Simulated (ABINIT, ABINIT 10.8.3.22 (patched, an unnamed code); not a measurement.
## Converging GW for KMgH3 (Pm-3m) in ABINIT

What does each rung of G0W0 on KMgH3 (Pm-3m) cost, and what does it buy?

Calculated with ABINIT 10.8.3.22 (patched build); LDA and many-body steps on it, plane waves.

Most raw output is cut from this account.

## Step 1: The starting structure

The structure is cubic, space group Pm-3m (No. 221). Conventional cell: a = 4.025 Å, b = 4.025 Å, c = 4.025 Å, α = 90.00°, β = 90.00°, γ = 90.00°. Nearest to K lie 12 H at 2.85 Å. Nearest to Mg lie 6 H at 2.01 Å. H has 2 Mg at 2.01 Å and 8 H at 2.85 Å and 4 K at 2.85 Å nearest. Farther neighbours are not listed.

As a file:

```cif
data_structure
_symmetry_space_group_name_H-M 'P 1'
_symmetry_Int_Tables_number 1
_cell_length_a 4.0250
_cell_length_b 4.0250
_cell_length_c 4.0250
_cell_angle_alpha 90.000
_cell_angle_beta 90.000
_cell_angle_gamma 90.000
_cell_volume 65.21
loop_
_atom_site_label
_atom_site_type_symbol
_atom_site_fract_x
_atom_site_fract_y
_atom_site_fract_z
_atom_site_occupancy
K1 K 0.00000 0.00000 0.00000 1
Mg2 Mg 0.50000 0.50000 0.50000 1
H3 H 0.00000 0.50000 0.50000 1
H4 H 0.50000 0.00000 0.50000 1
H5 H 0.50000 0.50000 0.00000 1
```

The cell and positions come from the Crystallography Open Database and are kept as given unless a step says otherwise.

## Step 2: Empty states on the mesh, 2×2×2 mesh, 126 bands

This step: ABINIT 10.8.3.22 (patched build); DFT, LDA, plane waves, norm-conserving pseudopotentials.

The sums over transitions need many empty states on a uniform mesh; this step solves for them.

Contents of run.abi:

```
acell 3*1.0 Angstrom
rprim 
  4.025000000000 0.000000000000 0.000000000000
  0.000000000000 4.025000000000 0.000000000000
  0.000000000000 0.000000000000 4.025000000000
ntypat 3
znucl 19 12 1
natom 5
typat 1 2 3 3 3
xred 
  0.000000000000 0.000000000000 0.000000000000
  0.500000000000 0.500000000000 0.500000000000
  0.000000000000 0.500000000000 0.500000000000
  0.500000000000 0.000000000000 0.500000000000
  0.500000000000 0.500000000000 0.000000000000
pp_dirpath "pseudos"
pseudos "K.upf, Mg.upf, H.upf"
ecut 38
ngkpt 2 2 2
nshiftk 1
shiftk 0 0 0
kptopt 1
chksymbreak 0
iscf -2
irdden 1
istwfk *1
nband 126
nbdbuf 10
tolwfr 1e-09
nstep 60
prtvol 0
indata_prefix "in"
outdata_prefix "out"
tmpdata_prefix "tmp"
```

Command:

```bash
abinit run.abi > log
```

Run time: 64 s. Hardware: 1 MPI rank of Arm Neoverse V1, shared host; peak memory 0.11 GiB.

This step gave:

- gap: 2.048 eV
- k of the valence top: 0.5, 0, 0
- k of the conduction bottom: 0.5, 0.5, 0.5
- least direct gap: 4.216 eV
- k points computed: 4
- lowest point of the top converged band, above the valence top: 70.7572 eV

On this mesh the gap is 2.048 eV.

The density comes from a self-consistent run that is not shown.

## Step 3: Screening, 2×2×2 mesh, 24 bands, screening to 62.6 eV

The RPA dielectric matrix is built and inverted for each q.

This step: RPA screening on LDA, plane waves, norm-conserving pseudopotentials.

Edit run.abi of step 2 so:

```diff
@@ -23,10 +23,11 @@
 chksymbreak 0
-iscf -2
-irdden 1
 istwfk *1
-nband 126
-nbdbuf 10
-tolwfr 1e-09
-nstep 60
-prtvol 0
+occopt 1
+irdwfk 1
+optdriver 3
+nband 24
+ecuteps 2.3
+inclvkb 2
+awtr 1
+symchi 1
 indata_prefix "in"
```

Command:

```bash
abinit run.abi > log
```

Run time: 4 s. Hardware: 1 MPI rank; peak memory 0.15 GiB.

Numbers from this step:

| Property | Result |
| --- | --- |
| ε∞ with local fields, on this mesh, along the program's q direction | 4.345 |
| the same without local fields | 4.875 |
| plasma frequency | 21.57 eV |
| plane waves in the screening matrix | 81 |

Local fields lower ε∞ by 11 %. On a Γ-centred mesh this coarse the value itself is usually too large, while a short band sum pulls it down.

## Step 4: 24 bands, 62.6 eV

The self-energy is evaluated for the states that the input lists, and the levels follow from it, in one-shot runs by the linearised quasiparticle equation.

This step: G0W0 on LDA, plane waves, norm-conserving pseudopotentials.

Edit run.abi of step 3 so:

```diff
@@ -26,8 +26,19 @@
 irdwfk 1
-optdriver 3
+optdriver 4
 nband 24
+gwcalctyp 0
+ecutsigx 38
+symsigma 1
+nkptgw 3
+kptgw 
+  0.5000000000 0.0000000000 0.0000000000
+  0.5000000000 0.5000000000 0.5000000000
+  0.0000000000 0.0000000000 0.0000000000
+bdgw 
+  10 13
+  9 15
+  10 14
 ecuteps 2.3
-inclvkb 2
-awtr 1
-symchi 1
+irdscr 1
+ppmodel 1
 indata_prefix "in"
```

Command:

```bash
abinit run.abi > log
```

It took 4.4 s on 1 MPI rank; peak memory 0.19 GiB.

This step gave:

| Quantity | Value |
| --- | --- |
| G0W0 gap on the points computed | 4.176 eV |
| starting gap on the mesh | 2.048 eV |
| k of the valence top | 0.5, 0, 0 |
| k of the conduction bottom | 0.5, 0.5, 0.5 |
| Z at the valence top | 0.795 |
| Z at the conduction bottom | 0.828 |
| least direct G0W0 gap on the computed points | 6.524 eV |

The gap on the mesh goes from 2.05 eV to 4.18 eV, a correction of +2.13 eV.

## Step 5: Screening, 2×2×2 mesh, 54 bands, screening to 114.3 eV

This step: RPA screening on LDA, plane waves, norm-conserving pseudopotentials.

Edit run.abi of step 4 so:

```diff
@@ -26,19 +26,8 @@
 irdwfk 1
-optdriver 4
-nband 24
-gwcalctyp 0
-ecutsigx 38
-symsigma 1
-nkptgw 3
-kptgw 
-  0.5000000000 0.0000000000 0.0000000000
-  0.5000000000 0.5000000000 0.5000000000
-  0.0000000000 0.0000000000 0.0000000000
-bdgw 
-  10 13
-  9 15
-  10 14
-ecuteps 2.3
-irdscr 1
-ppmodel 1
+optdriver 3
+nband 54
+ecuteps 4.2
+inclvkb 2
+awtr 1
+symchi 1
 indata_prefix "in"
```

Command:

```bash
abinit run.abi > log
```

It took 8.2 s on 1 MPI rank; peak memory 0.17 GiB.

This step gave:

* ε∞ with local fields, on this mesh, along the program's q direction: 4.377
* the same without local fields: 4.916
* plasma frequency: 21.57 eV
* plane waves in the screening matrix: 179

## Step 6: 54 bands, 114.3 eV

This step: G0W0 on LDA, plane waves, norm-conserving pseudopotentials.

Edit run.abi of step 5 so:

```diff
@@ -26,8 +26,19 @@
 irdwfk 1
-optdriver 3
+optdriver 4
 nband 54
+gwcalctyp 0
+ecutsigx 38
+symsigma 1
+nkptgw 3
+kptgw 
+  0.5000000000 0.0000000000 0.0000000000
+  0.5000000000 0.5000000000 0.5000000000
+  0.0000000000 0.0000000000 0.0000000000
+bdgw 
+  10 13
+  9 15
+  10 14
 ecuteps 4.2
-inclvkb 2
-awtr 1
-symchi 1
+irdscr 1
+ppmodel 1
 indata_prefix "in"
```

Command:

```bash
abinit run.abi > log
```

It took 10 s on 1 MPI rank; peak memory 0.21 GiB.

This step gave:

```yaml
g0w0_gap_on_the_points_computed: 4.172 eV
starting_gap_on_the_mesh: 2.048 eV
k_of_the_valence_top: 0.5, 0, 0
k_of_the_conduction_bottom: 0.5, 0.5, 0.5
z_at_the_valence_top: 0.786
z_at_the_conduction_bottom: 0.818
least_direct_g0w0_gap_on_the_computed_points: 6.401 eV
```

Against G0W0 in ABINIT (2×2×2 mesh, 24 bands, screening to 62.6 eV, Godby-Needs plasmon pole), the gap moves by −0.004 eV.

## Step 7: Screening, 2×2×2 mesh, 116 bands, screening to 176.9 eV

This step: RPA screening on LDA, plane waves, norm-conserving pseudopotentials.

Edit run.abi of step 6 so:

```diff
@@ -26,19 +26,8 @@
 irdwfk 1
-optdriver 4
-nband 54
-gwcalctyp 0
-ecutsigx 38
-symsigma 1
-nkptgw 3
-kptgw 
-  0.5000000000 0.0000000000 0.0000000000
-  0.5000000000 0.5000000000 0.5000000000
-  0.0000000000 0.0000000000 0.0000000000
-bdgw 
-  10 13
-  9 15
-  10 14
-ecuteps 4.2
-irdscr 1
-ppmodel 1
+optdriver 3
+nband 116
+ecuteps 6.5
+inclvkb 2
+awtr 1
+symchi 1
 indata_prefix "in"
```

Command:

```bash
abinit run.abi > log
```

Elapsed: 23 s, on 1 MPI rank; peak memory 0.32 GiB.

This step gave:

```yaml
eps_infinity_with_local_fields_on_this_mesh_along_the_program_s_q_direction: 4.401
the_same_without_local_fields: 4.924
plasma_frequency: 21.57 eV
plane_waves_in_the_screening_matrix: 365
```

## Step 8: 116 bands, 176.9 eV

This step: G0W0 on LDA, plane waves, norm-conserving pseudopotentials.

Edit run.abi of step 7 so:

```diff
@@ -26,8 +26,19 @@
 irdwfk 1
-optdriver 3
+optdriver 4
 nband 116
+gwcalctyp 0
+ecutsigx 38
+symsigma 1
+nkptgw 3
+kptgw 
+  0.5000000000 0.0000000000 0.0000000000
+  0.5000000000 0.5000000000 0.5000000000
+  0.0000000000 0.0000000000 0.0000000000
+bdgw 
+  10 13
+  9 15
+  10 14
 ecuteps 6.5
-inclvkb 2
-awtr 1
-symchi 1
+irdscr 1
+ppmodel 1
 indata_prefix "in"
```

Command:

```bash
abinit run.abi > log
```

The job ended after 55 s (1 MPI rank; peak memory 0.34 GiB).

This step gave:

```
G0W0 gap on the points computed              : 4.238 eV
starting gap on the mesh                     : 2.048 eV
k of the valence top                         : 0.5, 0, 0
k of the conduction bottom                   : 0.5, 0.5, 0.5
least direct G0W0 gap on the computed points : 6.405 eV
```

Against G0W0 in ABINIT (2×2×2 mesh, 54 bands, screening to 114.3 eV, Godby-Needs plasmon pole), the gap moves by +0.066 eV.

## Step 9: The runs together

Times are wall times on 1 MPI rank of Arm Neoverse V1, shared host, good to a factor of about two. A run's time includes the screening step that it read.

| run | mesh | bands | screening cutoff (eV) | DFT gap (eV) | gap on the mesh (eV) | direct (eV) | ε∞ used | time |
| --- | --- | --- | --- | --- | --- | --- | --- | --- |
| 24 bands, 62.6 eV | 2×2×2 | 24 | 62.6 | 2.048 | 4.176 | 6.524 | 4.35 | 8.4 s |
| 54 bands, 114.3 eV | 2×2×2 | 54 | 114.3 | 2.048 | 4.172 | 6.401 | 4.38 | 18 s |
| 116 bands, 176.9 eV | 2×2×2 | 116 | 176.9 | 2.048 | 4.238 | 6.405 | 4.40 | 78 s |

## Step 10: Results

```json
{
  "24 bands, 62.6 eV": "4.176 eV",
  "54 bands, 114.3 eV": "4.172 eV",
  "116 bands, 176.9 eV": "4.238 eV",
  "known limits": "not at the basis limit; coarse k mesh"
}
```

In words: From the first rung to the last the gap moves by +0.06 eV for 9.2 times the time. The gap turns back along the series, so no limit is drawn from it. In the G0W0 runs levels were corrected at 3 k points alone, so a gap called «on the mesh» is the least over those, and an edge elsewhere would be missed. The 2×2×2 mesh is coarse for this cell, which bears on the long-range parts of exchange and screening. This is the ideal cubic cell; many perovskites, halides above all, are cubic only on average, and local tilts or off-centring can widen the gap.

[Paths, hosts, dates, memory and timing lines, banners, echoed tables and standing remarks are left out of the program output.]

[Logs are printed without paths, hosts, clocks, repeated set-up lines and the standing remarks that a program may print on its own settings, such as how far it seeks lower states.]

[Runs of the session that timed out or met a known fault of the program may be left out.]

[Hosts, paths, dates, database ids (printed as entryN), source tags and the programs' standing remarks are cut or masked in the printed files.]

[G0W0 gaps are taken among the corrected bands and points alone; a level outside them can change the order at an edge.]

[Where the unnamed code stands beside ABINIT at settings called matched, ABINIT's density can come from a denser mesh and the files from another edition; pairs whose starting gaps differed by over 0.03 eV were left out, so agreement reads better than it is.]
